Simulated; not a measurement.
**SnSeS (model structure) sheet: optical absorption**

Wanted: the polarisability per area and the absorbance of a SnSeS (model structure) sheet. The structure is a model built here, which may or may not match a known phase.

Program: an electronic-structure code. Level of theory: DFT, PBE, plane-wave PAW, default files, scalar-relativistic, independent-particle optical response without local fields. Results are calculated unless marked as measured.

## (1) The starting structure

The cell holds 3 atoms: 1 Sn, 1 Se and 1 S. Cell: a = 3.317 Å, b = 3.317 Å, c = 29.354 Å, α = 90.0°, β = 90.0°, γ = 120.0°. All Ti replaced by Sn in a single layer of TiSeS. Vacuum lies along c. The height across the vacuum is the one that the program set for its solve, not the one typed.

As a file:

```cif
data_structure
_symmetry_space_group_name_H-M 'P 1'
_symmetry_Int_Tables_number 1
_cell_length_a 3.3170
_cell_length_b 3.3170
_cell_length_c 29.3539
_cell_angle_alpha 90.000
_cell_angle_beta 90.000
_cell_angle_gamma 120.000
_cell_volume 279.70
loop_
_atom_site_label
_atom_site_type_symbol
_atom_site_fract_x
_atom_site_fract_y
_atom_site_fract_z
_atom_site_occupancy
Sn1 Sn 0.00000 0.00000 0.31807 1
Se2 Se 0.66667 0.33333 0.36958 1
S3 S 0.33333 0.66667 0.27498 1
```

## (2) Relaxation

Spectra hang on bond lengths, so the cell is first brought to its minimum.

This step: DFT, PBE, plane-wave PAW, default files, scalar-relativistic, relaxation.

input.yaml

```yaml
crystal:
  lattice:
    - [3.31702573, 0.0, 0.0]
    - [-1.65851287, 2.87262855, 0.0]
    - [0.0, 0.0, 18.92030911]
  atoms:
    - { symbol: Sn, position: [0.0, 0.0, 0.49346447] }
    - { symbol: Se, position: [0.66666667, 0.33333333, 0.57338539] }
    - { symbol: S, position: [0.33333333, 0.66666667, 0.42661461] }
  periodic: [true, true, false]
kpoints:
  mp_grid: { grid: [9, 9, 1] }
scf:
  occupations: { method: fermi_dirac, width: 0.05 }
hamiltonian:
  xc: pbe
  pseudopotentials: { kind: paw }
output:
  forces: true
  stress: true
relax:
  f_tol: 0.02
  max_steps: 50
  cell: {}
```

Started as:

```
dft run input.yaml --threads 4 --pin off --max-ram 8192MiB --backend cpu --events-out ev --progress --plain --runs-dir out
```

Numbers of over 12 decimals in the logs are rounded to 6 here.

Output:

```text
Warning: crystal.periodic: the lattice vector that does not repeat stood 0.000° off the slab's normal, 18.920 Å along it as the deck builds it. The run solves the slab on a vector along the normal, 29.354 Å long, with every atom where it was (on the deck's vector they left 16.14 Å outside them, and the widest stretch free of ions among them is 1.51 Å). A fractional position that the run reports is one of the run's ce [...]
crystal.periodic: the lattice vector that does not repeat stood 0.000° off the slab's normal, 18.920 Å along it as the deck builds it. The run solves the slab on a vector along the normal, 29.354 Å long, with every atom where it was (on the deck's vector they left 16.14 Å outside them, and the widest stretch free of ions among them is 1.51 Å). A fractional position that the run reports is one of the run's cell, which [...]
Engine: dft, x86_64-unknown-linux-gnu
Pseudopotentials: kind: paw
Pseudopotential: Sn, paw, valence charge 14, recommended cutoff 420 eV (normal), Sn.paw
Pseudopotential: Se, paw, valence charge 16, recommended cutoff 420 eV (normal), Se.paw
Pseudopotential: S, paw, valence charge 6, recommended cutoff 420 eV (normal), S.paw
Functional definition: PBE
  parameter kappa = 0.804
  parameter beta = 0.066725
  exchange = pbe_x(kappa = kappa, mu = beta*pi^2/3)
  correlation = pbe_c(beta = beta)
Crystal: 3 atoms, lattice volume = 279.701 Å³
Basis set: ecut = 420 eV, 5535 PW (Γ), exchange–correlation on 48×48×400 points (8 copies of the dense FFT grid, shifted against one another)
Bands: 22, of which v1, the nominal top of the filled ones, is band 18 counted from 1 (17 counted from 0)
Symmetry: 6 space group operations
Space group: P3m1 (ITA 156), of the structure as read, at distance tolerance 6.5e-5 Å
k-points: 12 of 81 (time reversal used)
Non-local potential: Sn, projectors of the file, l = 0: 2, l = 1: 2, l = 2: 2, l = 3: 2
Non-local potential: Se, projectors of the file, l = 0: 2, l = 1: 2, l = 2: 3, l = 3: 1
Non-local potential: S, projectors of the file, l = 0: 2, l = 1: 2, l = 2: 2
PAW form: soft (Blöchl's): semilocal exchange-correlation on the pseudo side does not see the compensation charge
PAW one-centre angular grid: Sn, 590 points (default); XC on 64 Gauss nodes
PAW one-centre angular grid: Se, 590 points (default); XC on 64 Gauss nodes
PAW one-centre angular grid: S, 110 points (default); XC on 64 Gauss nodes
Initial density: superposition of atomic densities (neutral atoms: chi_scale 0, normalization atom), corrected by the library's trained network
Initial wavefunctions: pseudopotential atomic-orbital guess
Functional: x = pbe(κ = 0.804, μ = 0.219515), c = pbe(β = 0.066725)
SCF iter   1: F=—  HF=-12393.474389 eV  |F-HF|=—  |Δ(HF+E_count)|=         —  Δρ=1.73e-3  dr2=7.96e-2  ethr=1.77e-3  ⟨swp⟩=16.8  Hψ=2485  notcnv=0
preconditioner: auto → Resta (q_TF=auto, 1.939 Å⁻¹)  ε∞=1.4  [insulator: Δε(μ)=1.100 eV  Ē_g=17.205 eV  σ=0.050 eV  W_gap=1.00  n_scr=18 (ndim 8)  ℏωp=11.3 eV  f_vac=0.776  D(μ)=0.00/eV (n_scr^D=0)  ε∞_Penn≈1.4  vacuum switching on, ρ_ref=2.1e-2 e/Å³]
SCF iter   2: F=—  HF=-12393.499216 eV  |F-HF|=—  |Δ(HF+E_count)|=   2.48e-2  Δρ=2.88e-3  dr2=2.85e-1  ethr=2.21e-4  ⟨swp⟩=6.3  Hψ=798  notcnv=0  recentre
SCF iter   3: F=—  HF=-12393.464544 eV  |F-HF|=—  |Δ(HF+E_count)|=   3.47e-2  Δρ=7.13e-4  dr2=1.47e-3  ethr=2.21e-4  ⟨swp⟩=5.2  Hψ=635  notcnv=0
SCF iter   4: F=—  HF=-12393.466698 eV  |F-HF|=—  |Δ(HF+E_count)|=   2.15e-3  Δρ=5.93e-4  dr2=1.84e-3  ethr=4.08e-6  ⟨swp⟩=4.3  Hψ=813  notcnv=0
SCF iter   5: F=—  HF=-12393.466327 eV  |F-HF|=—  |Δ(HF+E_count)|=   3.71e-4  Δρ=3.04e-4  dr2=4.25e-4  ethr=4.08e-6  ⟨swp⟩=3.1  Hψ=507  notcnv=0
SCF iter   6: F=—  HF=-12393.466238 eV  |F-HF|=—  |Δ(HF+E_count)|=   8.94e-5  Δρ=1.19e-4  dr2=1.15e-4  ethr=1.18e-6  ⟨swp⟩=3.0  Hψ=610  notcnv=0
SCF iter   7: F=—  HF=-12393.466213 eV  |F-HF|=—  |Δ(HF+E_count)|=   2.52e-5  Δρ=6.30e-5  dr2=1.65e-5  ethr=3.20e-7  ⟨swp⟩=3.0  Hψ=398  notcnv=0
SCF iter   8: F=—  HF=-12393.466151 eV  |F-HF|=—  |Δ(HF+E_count)|=   6.21e-5  Δρ=1.89e-5  dr2=1.64e-6  ethr=4.60e-8  ⟨swp⟩=3.1  Hψ=541  notcnv=0
SCF iter   9: F=-12393.466150 eV  HF=-12393.466150 eV  |F-HF|=5.16e-8  |Δ(HF+E_count)|=   5.47e-7  Δρ=3.78e-6  dr2=6.11e-8  ethr=2.78e-10  ⟨swp⟩=5.8  Hψ=1674  notcnv=0
SCF 1 converged in 9 iterations: F = -12393.466150 eV  dr2 = 6.11e-8
  greatest PAW one-centre occupation: 1.000 electrons in one spin orbital (limit 2), on the Se atom at site 1 (counted from 0), in its partial waves of l = 2
relax step   1: F+E_penalty+E_count = -12393.46615009 eV  Δ(F+E_penalty+E_count) = +0.000e0 eV  max|allowed force component| = 6.390e0 eV/Å  Δτ_max = 0.0000 Å  P = +32.965 N/m  Ω = 279.701 Å³  fix = [c, alpha, beta]  reactions: c +0.000 N/m  (9 SCF iters, dr2 threshold 1.00e-7 eV, accepted)
Crystal: 3 atoms, lattice volume = 290.799 Å³
Basis set: ecut = 420 eV, 5739 PW (Γ), exchange–correlation on 48×48×400 points (8 copies of the dense FFT grid, shifted against one another)
Initial density: handed on by an earlier stage of this run
Initial wavefunctions: those handed on with the density
iter 1 solved again at ethr=3.96e-4 eV; its pass at ethr=3.10e-3 eV (dr2=1.43e-1 eV) is discarded
SCF iter   1: F=—  HF=-12395.352844 eV  |F-HF|=—  |Δ(HF+E_count)|=         —  Δρ=5.67e-3  dr2=1.43e-1  ethr=3.96e-4  ⟨swp⟩=2.1  Hψ=2308  notcnv=0
preconditioner: auto → LDOS  [insulator: Δε(μ)=0.288 eV  Ē_g=16.330 eV  σ=0.050 eV  W_gap=0.88  n_scr=16 (ndim 8)  ℏωp=11.1 eV  f_vac=0.763  D(μ)=0.18/eV (n_scr^D=2)  ε∞_Penn≈1.5  β→1.0]
SCF iter   2: F=—  HF=-12395.384842 eV  |F-HF|=—  |Δ(HF+E_count)|=   3.20e-2  Δρ=4.53e-3  dr2=2.95e-1  ethr=3.96e-4  ⟨swp⟩=5.8  Hψ=840  notcnv=0
SCF iter   3: F=—  HF=-12395.315762 eV  |F-HF|=—  |Δ(HF+E_count)|=   6.91e-2  Δρ=9.80e-4  dr2=8.39e-3  ethr=3.96e-4  ⟨swp⟩=4.2  Hψ=564  notcnv=0
SCF iter   4: F=—  HF=-12395.314944 eV  |F-HF|=—  |Δ(HF+E_count)|=   8.18e-4  Δρ=3.06e-4  dr2=4.87e-4  ethr=2.33e-5  ⟨swp⟩=3.3  Hψ=589  notcnv=0
SCF iter   5: F=—  HF=-12395.314945 eV  |F-HF|=—  |Δ(HF+E_count)|=   8.06e-7  Δρ=1.15e-4  dr2=2.76e-4  ethr=1.35e-6  ⟨swp⟩=3.7  Hψ=556  notcnv=0
SCF iter   6: F=—  HF=-12395.314818 eV  |F-HF|=—  |Δ(HF+E_count)|=   1.26e-4  Δρ=3.52e-5  dr2=2.69e-6  ethr=7.67e-7  ⟨swp⟩=2.1  Hψ=301  notcnv=0
SCF iter   7: F=—  HF=-12395.314821 eV  |F-HF|=—  |Δ(HF+E_count)|=   2.35e-6  Δρ=1.52e-5  dr2=6.25e-7  ethr=7.46e-9  ⟨swp⟩=3.8  Hψ=592  notcnv=0
SCF iter   8: F=-12395.314821 eV  HF=-12395.314821 eV  |F-HF|=1.34e-8  |Δ(HF+E_count)|=   1.63e-7  Δρ=3.25e-6  dr2=1.91e-8  ethr=8.33e-10  ⟨swp⟩=7.5  Hψ=1252  notcnv=0
[...]
SCF iter   1: F=—  HF=-12396.070843 eV  |F-HF|=—  |Δ(HF+E_count)|=         —  Δρ=2.63e-3  dr2=4.71e-2  ethr=1.30e-4  ⟨swp⟩=2.2  Hψ=2469  notcnv=0
preconditioner: auto → none  [insulator: Δε(μ)=0.629 eV  Ē_g=16.043 eV  σ=0.050 eV  W_gap=1.00  n_scr=16 (ndim 8)  ℏωp=10.6 eV  f_vac=0.768  D(μ)=0.01/eV (n_scr^D=0)  ε∞_Penn≈1.4]
SCF iter   2: F=—  HF=-12396.072606 eV  |F-HF|=—  |Δ(HF+E_count)|=   1.76e-3  Δρ=2.07e-3  dr2=1.37e-1  ethr=1.30e-4  ⟨swp⟩=5.1  Hψ=624  notcnv=0  recentre
SCF iter   3: F=—  HF=-12396.065129 eV  |F-HF|=—  |Δ(HF+E_count)|=   7.48e-3  Δρ=1.67e-3  dr2=5.98e-2  ethr=1.30e-4  ⟨swp⟩=4.8  Hψ=599  notcnv=0
SCF iter   4: F=—  HF=-12396.057510 eV  |F-HF|=—  |Δ(HF+E_count)|=   7.62e-3  Δρ=4.74e-4  dr2=6.48e-4  ethr=1.30e-4  ⟨swp⟩=3.0  Hψ=483  notcnv=0
SCF iter   5: F=—  HF=-12396.057505 eV  |F-HF|=—  |Δ(HF+E_count)|=   4.56e-6  Δρ=2.45e-4  dr2=1.22e-4  ethr=1.80e-6  ⟨swp⟩=3.2  Hψ=552  notcnv=0
SCF iter   6: F=—  HF=-12396.057460 eV  |F-HF|=—  |Δ(HF+E_count)|=   4.50e-5  Δρ=6.76e-5  dr2=1.02e-5  ethr=3.38e-7  ⟨swp⟩=3.6  Hψ=475  notcnv=0
SCF iter   7: F=—  HF=-12396.057467 eV  |F-HF|=—  |Δ(HF+E_count)|=   6.70e-6  Δρ=1.64e-5  dr2=7.41e-7  ethr=2.83e-8  ⟨swp⟩=2.7  Hψ=539  notcnv=0
SCF iter   8: F=-12396.057467 eV  HF=-12396.057467 eV  |F-HF|=1.32e-9  |Δ(HF+E_count)|=   3.08e-7  Δρ=3.39e-6  dr2=3.44e-8  ethr=8.33e-10  ⟨swp⟩=7.6  Hψ=1290  notcnv=0
SCF 3 converged in 8 iterations: F = -12396.057467 eV  dr2 = 3.44e-8
relax step   3: F+E_penalty+E_count = -12396.05746705 eV  Δ(F+E_penalty+E_count) = -7.426e-1 eV  max|allowed force component| = 8.109e-1 eV/Å  Δτ_max = 0.0234 Å  P = +8.180 N/m  Ω = 319.715 Å³  energy of the carried Pulay correction = -5.521e-3 eV  fix = [c, alpha, beta]  reactions: c +0.000 N/m  (8 SCF iters, dr2 threshold 3.00e-7 eV, accepted)
[...]
relax step   4: F+E_penalty+E_count = -12396.35009139 eV  Δ(F+E_penalty+E_count) = -2.926e-1 eV  max|allowed force component| = 2.104e-1 eV/Å  Δτ_max = 0.0178 Å  P = +2.170 N/m  Ω = 348.854 Å³  energy of the carried Pulay correction = -9.102e-3 eV  fix = [c, alpha, beta]  reactions: c +0.000 N/m  (8 SCF iters, dr2 threshold 3.00e-7 eV, accepted)
[...]
relax step   5: F+E_penalty+E_count = -12396.37838592 eV  Δ(F+E_penalty+E_count) = -2.829e-2 eV  max|allowed force component| = 4.156e-2 eV/Å  Δτ_max = 0.0061 Å  P = +0.400 N/m  Ω = 360.329 Å³  energy of the carried Pulay correction = -1.042e-2 eV  fix = [c, alpha, beta]  reactions: c +0.000 N/m  (7 SCF iters, dr2 threshold 3.00e-7 eV, accepted)
[...]
relax step   6: F+E_penalty+E_count = -12396.37922790 eV  Δ(F+E_penalty+E_count) = -8.420e-4 eV  max|allowed force component| = 6.915e-3 eV/Å  Δτ_max = 0.0006 Å  P = -0.001 N/m  Ω = 363.079 Å³  energy of the carried Pulay correction = -1.073e-2 eV  fix = [c, alpha, beta]  reactions: c -0.000 N/m  (6 SCF iters, dr2 threshold 2.45e-7 eV, accepted)
[...]
relax step   7: F+E_penalty+E_count = -12396.39053657 eV  Δ(F+E_penalty+E_count) = -1.131e-2 eV  max|allowed force component| = 1.319e-2 eV/Å  Δτ_max = 0.0000 Å  P = +0.115 N/m  Ω = 363.079 Å³  fix = [c, alpha, beta]  reactions: c +0.000 N/m  stress off target by 1.15e-1 N/m on what of the cell is left free  SCF on the basis re-selected at this cell (its energy is not comparable with the rows above)  (9 SCF iters)
[...]
relax step   8: F+E_penalty+E_count = -12396.39066481 eV  Δ(F+E_penalty+E_count) = -1.282e-4 eV  max|allowed force component| = 5.638e-3 eV/Å  Δτ_max = 0.0029 Å  P = +0.019 N/m  Ω = 364.112 Å³  energy of the carried Pulay correction = -4.810e-5 eV  fix = [c, alpha, beta]  reactions: c +0.000 N/m  (6 SCF iters, dr2 threshold 2.04e-8 eV, accepted)
iter 1 solved again at ethr=3.64e-7 eV; its pass at ethr=3.10e-3 eV (dr2=1.31e-4 eV) is discarded
SCF iter   1: F=—  HF=-12396.389285 eV  |F-HF|=—  |Δ(HF+E_count)|=         —  Δρ=5.13e-5  dr2=2.13e-7  ethr=3.64e-7  ⟨swp⟩=5.4  Hψ=3019  notcnv=0
preconditioner: auto → none  [insulator: Δε(μ)=1.026 eV  Ē_g=9.399 eV  σ=0.050 eV  W_gap=1.00  n_scr=16 (ndim 8)  ℏωp=7.8 eV  f_vac=0.769  D(μ)=0.00/eV (n_scr^D=0)  ε∞_Penn≈1.7]
SCF iter   2: F=—  HF=-12396.390163 eV  |F-HF|=—  |Δ(HF+E_count)|=   8.78e-4  Δρ=2.57e-5  dr2=5.95e-8  ethr=5.93e-10  ⟨swp⟩=4.4  Hψ=709  notcnv=0
SCF iter   3: F=—  HF=-12396.390679 eV  |F-HF|=—  |Δ(HF+E_count)|=   5.17e-4  Δρ=4.93e-6  dr2=4.36e-7  ethr=1.65e-10  ⟨swp⟩=4.5  Hψ=596  notcnv=0  recentre
SCF iter   4: F=—  HF=-12396.390698 eV  |F-HF|=—  |Δ(HF+E_count)|=   1.90e-5  Δρ=2.65e-6  dr2=6.87e-8  ethr=1.65e-10  ⟨swp⟩=3.4  Hψ=492  notcnv=0
SCF iter   5: F=—  HF=-12396.390716 eV  |F-HF|=—  |Δ(HF+E_count)|=   1.75e-5  Δρ=3.89e-7  dr2=1.04e-9  ethr=1.65e-10  ⟨swp⟩=2.2  Hψ=321  notcnv=0
SCF iter   6: F=—  HF=-12396.390717 eV  |F-HF|=—  |Δ(HF+E_count)|=   8.18e-7  Δρ=2.26e-7  dr2=1.95e-10  ethr=2.88e-12  ⟨swp⟩=3.2  Hψ=458  notcnv=0
SCF iter   7: F=-12396.390717 eV  HF=-12396.390717 eV  |F-HF|=5.08e-8  |Δ(HF+E_count)|=   5.74e-7  Δρ=4.78e-8  dr2=1.27e-11  ethr=1.00e-12  ⟨swp⟩=8.3  Hψ=1753  notcnv=0
SCF 9 converged in 7 iterations: F = -12396.390717 eV  dr2 = 1.27e-11
relax step   9: F+E_penalty+E_count = -12396.39071727 eV  Δ(F+E_penalty+E_count) = -5.245e-5 eV  max|allowed force component| = 5.629e-3 eV/Å  Δτ_max = 0.0000 Å  P = +0.019 N/m  Ω = 364.112 Å³  fix = [c, alpha, beta]  reactions: c +0.000 N/m  stress off target by 1.90e-2 N/m on what of the cell is left free  SCF on the basis re-selected at this cell (its energy is not comparable with the rows above)  (7 SCF iters)
basis re-selected at this cell: Δ(F+E_penalty+E_count) = -5.245e-5 eV, ΔP = -0.000 N/m vs the last step (what re-selecting the basis moved, of the pressure what is left beyond the Pulay correction that the steps carried, after the strain that the cell walked since its last selection, with what the two solves' SCF thresholds leave and, on support functions, any second-order correction that the steps lacked; it is no m [...]
SCF converged after 7 iterations
Free energy (F): -12396.390717 eV
Harris-Foulkes:  -12396.390717 eV  (|F-HF|=5.08e-8)
Internal energy: -12396.390711 eV  (E = F + TS)
E sigma→0 (E₀):  -12396.390714 eV
Entropy (-TS):   -0.000006 eV (-0.002 meV/atom)
Fermi energy:    -5.729958 eV
--- Per-component energies (eV) ---
  E_band       = -979.971169
  E_kinetic    = 410.977265
  E_local      = -59444.406985  (includes V_loc(G=0)·N_el)
  E_nonlocal   = -597.910236
  E_hartree    = 29539.956020
  E_xc         = -581.413463
  E_vxc        = -278.843668  (∫ρ·V_xc dr)
  E_paw        = -6653.326097  (= ΣΔE_a)
  E_vpaw       = -149.699458  (= ΣTr[D̂ρ^β])
  E_aug_tail   = -0.000608  (compensation charges beyond the density's cutoff)
  E_ewald      = 24929.733393
  E_smearing   = -0.000006  (= −TS)
  E_closure    = 0.000000  (closes the sum)
  Σ components = -12396.390717   (vs F -12396.390717, Δ=0.00e0)
--- Forces (eV/Å), atoms counted from 1 ---
  atom   1  Sn    -0.00000000    -0.00000000    -0.00562863
  atom   2  Se     0.00000000    -0.00000000     0.00319760
  atom   3  S     -0.00000000     0.00000000     0.00243074
  max |Σ_I F_I| component: 2.79e-7 eV/Å
--- 2D stress c σ (N/m, compression-positive) ---
        0.019022      -0.000000       0.000000
       -0.000000       0.019022      -0.000000
        0.000000      -0.000000       0.000000
  P = ½ c Tr σ = 0.0190 N/m
--- Relaxed structure (7 steps of the walk, 7 accepted, 2 SCFs on fresh bases) ---
  F+E_penalty+E_count = -12396.39071727 eV   max|allowed force component| = 5.629e-3 eV/Å   (the final SCF, on the basis selected at the relaxed cell)
  cell:  # Å, volume = 364.1124 Å³
    - [3.784596, 3.2936700606358005e-9, 0]
    - [-1.892298, 3.277557, 0]
    - [0, 0, 29.353897]
  atoms:
    - { symbol: Sn, position: [-1.9430448605606923e-19, 1.943044860560699e-19, 0.319094] }
    - { symbol: Se, position: [0.666667, 0.333333, 0.374113] }
    - { symbol: S, position: [0.333333, 0.666667, 0.269418] }
```

Wall time 6.7 s (4 threads of AMD EPYC 9R45, shared host); peak memory 0.71 GiB; 24 s of CPU time.

With the open boundary the program solves in a cell lengthened to 29.4 Å along the normal; volumes below are of that cell.

Step by step:

```csv
step,energy less that of the first step (eV),largest force component (eV/Å),volume (Å³)
1,0.0000,6.3895,279.70
2,-1.8487,1.8457,290.80
3,-2.5913,0.8109,319.72
4,-2.8839,0.2104,348.85
5,-2.9122,0.0416,360.33
6,-2.9131,0.0069,363.08
7*,-2.9244,0.0132,363.08
8,-2.9245,0.0056,364.11
9*,-2.9246,0.0056,364.11
```

Relaxation steps marked * repeat the geometry before them on a plane-wave basis chosen anew for their cell, so energy and pressure can jump there.

The run keeps the 6 symmetry operations that it works with, so distortions that break them were not tested.

```csv
cell as run,before,after,change
a (Å),3.317,3.785,+14.1 %
b (Å),3.317,3.785,+14.1 %
```

The atoms that moved most (Å, along periodic axes as changes of fractional coordinates times the final cell, across vacuum about the mean position):

```csv
atom,dx,dy,dz,length
S3,0.000,0.000,-0.163,0.163
Se2,0.000,0.000,0.133,0.133
Sn1,0.000,0.000,0.030,0.030
```

Final coordinates:

```xyz
3
Lattice="3.7846 0.0000 0.0000 -1.8923 3.2776 0.0000 0.0000 0.0000 29.3539" Properties=species:S:1:pos:R:3
Sn    0.0000    0.0000    9.3667
Se    1.8923    1.0925   10.9817
S     0.0000    2.1850    7.9085
```

The relaxation ends with a largest force component of 0.0056 eV/Å.

(Continued in part 2 of 2.)

[Logs are printed without paths, hosts, clocks, repeated set-up lines and the standing remarks that a program may print on its own settings, such as how far it seeks lower states.]

[Hosts, paths, dates, database ids (printed as entryN), source tags and the programs' standing remarks are cut or masked in the printed files.]
